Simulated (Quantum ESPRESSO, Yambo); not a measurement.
Four G0W0 runs on MgO (Periclase).

The database entry behind the starting cell differs from later determinations by our own check (about 0.1 % long), so it need not match the best structure at ambient conditions.

```xyz
2
Lattice="0.0000 2.1085 2.1085 2.1085 0.0000 2.1085 2.1085 2.1085 0.0000" Properties=species:S:1:pos:R:3 pbc="T T T"
Mg    0.0000    0.0000    0.0000
O     2.1085    2.1085    2.1085
```

The cell and positions come from the Crystallography Open Database and are kept as given unless a step says otherwise.

Program: Yambo 5.3.0; PBE start, 4×4×4 mesh, Godby-Needs plasmon pole.

```csv
bands,screening cutoff (eV),gap on the mesh (eV)
63,210.9,6.923
229,210.9,7.047
63,353.7,6.927
```

Question: If the two steps added up, what gap would 229 bands at 353.7 eV give? Do they add up?

From the first row, the second adds +0.124 eV and the third +0.004 eV, so the sum predicts 6.923 +0.124 +0.004 = 7.051 eV. The run gave 7.065 eV, +0.014 eV from that. The steps nearly add up here.

Limits: not at the basis limit; coarse k mesh.

Measured cost of this study's runs, whether or not they are used above (PBE, MgO, 2 atoms, cutoff 76 Ry), all on 4 MPI ranks of Arm Neoverse V1, shared host:

| program | run | k-mesh | bands | wall time |
| --- | --- | --- | --- | --- |
| Quantum ESPRESSO's pw.x | SCF | 8×8×8 | – | 2.2 s |
| Quantum ESPRESSO's pw.x | states at fixed density | 4×4×4 | 229 | 7.3 s |

Each time is that of one step. Some steps read the files of earlier runs, which need not all be listed here.

[Paths, hosts, dates, memory and timing lines, banners, echoed tables and standing remarks are left out of the program output.]

[Logs are printed without paths, hosts, clocks, repeated set-up lines and the standing remarks that a program may print on its own settings, such as how far it seeks lower states.]

[Runs of the session that timed out or met a known fault of the program may be left out.]

[Hosts, paths, dates, database ids (printed as entryN), source tags and the programs' standing remarks are cut or masked in the printed files.]

[This study's Quantum ESPRESSO runs used version 7.5.]
